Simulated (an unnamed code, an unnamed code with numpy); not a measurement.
## SnO2: Seebeck coefficient, 300 K against p-type doping, fitted and tested on a withheld row

System: SnO2, 4 Sn and 8 O in the cell, space group Pnma. Cell as run: a = 5.259, b = 3.497, c = 7.150 Å, angles 90.0, 90.0, 90.0°, 12 atoms. From the study “Carriers in SnO2”.

Method: DFT PBEsol, scalar-relativistic, plane waves, PAW; PAW set soft_1 (unnamed code). Settings shared by all rows: cutoff 600 eV. Semilocal functionals usually give gaps that are too small, and light masses that are too light along with them. Spin–orbit coupling is left out, which can shift and split bands of the heavier elements.

Boltzmann transport in rigid bands with a constant relaxation time, without phonon drag. Mean of the diagonal.

The table, with one value held back:

```tsv
p-type doping (cm⁻³)	Seebeck coefficient, 300 K (μV/K)
1.000e17	919.2
1.000e18	721.9
3.000e18	627.4
1.000e19	?
3.000e19	430.8
1.000e20	331.3
3.000e20	246.4
1.000e21	161.9
```

**Question.** Fit the rows given and predict the Seebeck coefficient, 300 K at p-type doping = 1.000e19 cm⁻³.

**Law.** For a non-degenerate semiconductor the Seebeck coefficient moves by (k/e) ln 10 = 198 μV/K for each decade of carriers, a straight line in log10 n. Only rows with |S| over 200 μV/K (a picked bound, near the onset of degeneracy) and past any maximum of |S| are used. In symbols, S = c0 + c1 log10 n, with Seebeck coefficient, 300 K in μV/K.

**Fit.** Least squares on 6 rows: the means are 18.9052 for log10 n and 546.167 for the value; the sums about the means are Sxx = 8.62863 and Sxy = -1676.94. So c1 = Sxy/Sxx = -194.346 and c0 = 546.167 − c1 × 18.9052 = 4220.31.

```tsv
p-type doping (cm⁻³)	log10 n	computed	fit	computed − fit
1.000e17	17	919.2	916.43	2.77
1.000e18	18	721.9	722.08	-0.18
3.000e18	18.477	627.4	629.38	-1.98
3.000e19	19.477	430.8	435.03	-4.23
1.000e20	20	331.3	333.39	-2.09
3.000e20	20.477	246.4	240.69	5.71
```

The slope is -194 μV/K a decade, 98 % of the non-degenerate 198.

**Prediction.** At p-type doping = 1.000e19 cm⁻³, log10 n = 19, so the law predicts 527.74 μV/K. The computed value is 524.1 μV/K, 3.64 below the prediction (0.7 % of it). The row lies between fitted rows, so this is an interpolation. The miss is about equal to the rms residual of the fit, 3.33.

Wall times in the study that this comes from, which may hold more runs than are used here (unnamed code, PBEsol, SnO2, 12 atoms, cutoff 600 eV), all on 4 threads of Arm Neoverse V1, shared host:

| run | k-mesh | dense mesh | runs | wall time |
| --- | --- | --- | --- | --- |
| SCF | 4×6×4 | – | 1 | 11 s |
| cell relaxation | 6×8×4 | – | 2 | 65 s to 2.4 min each |
| SCF, dense-mesh levels and bands, from a saved state | 6×8×4 | 8×12×6 | 1 | 58 s |
| SCF and states at listed k-points, from a saved state | 6×8×4 | – | 3 | 21 to 52 s each |

Each time is that of one step. Some steps read the files of earlier runs, which need not all be listed here.

[Launcher and loader lines and one remark on files are left out of these logs.]

[Logs are printed without paths, hosts, clocks, repeated set-up lines and the standing remarks that a program may print on its own settings, such as how far it seeks lower states.]

[Hosts, paths, dates, database ids (printed as entryN), source tags and the programs' standing remarks are cut or masked in the printed files.]
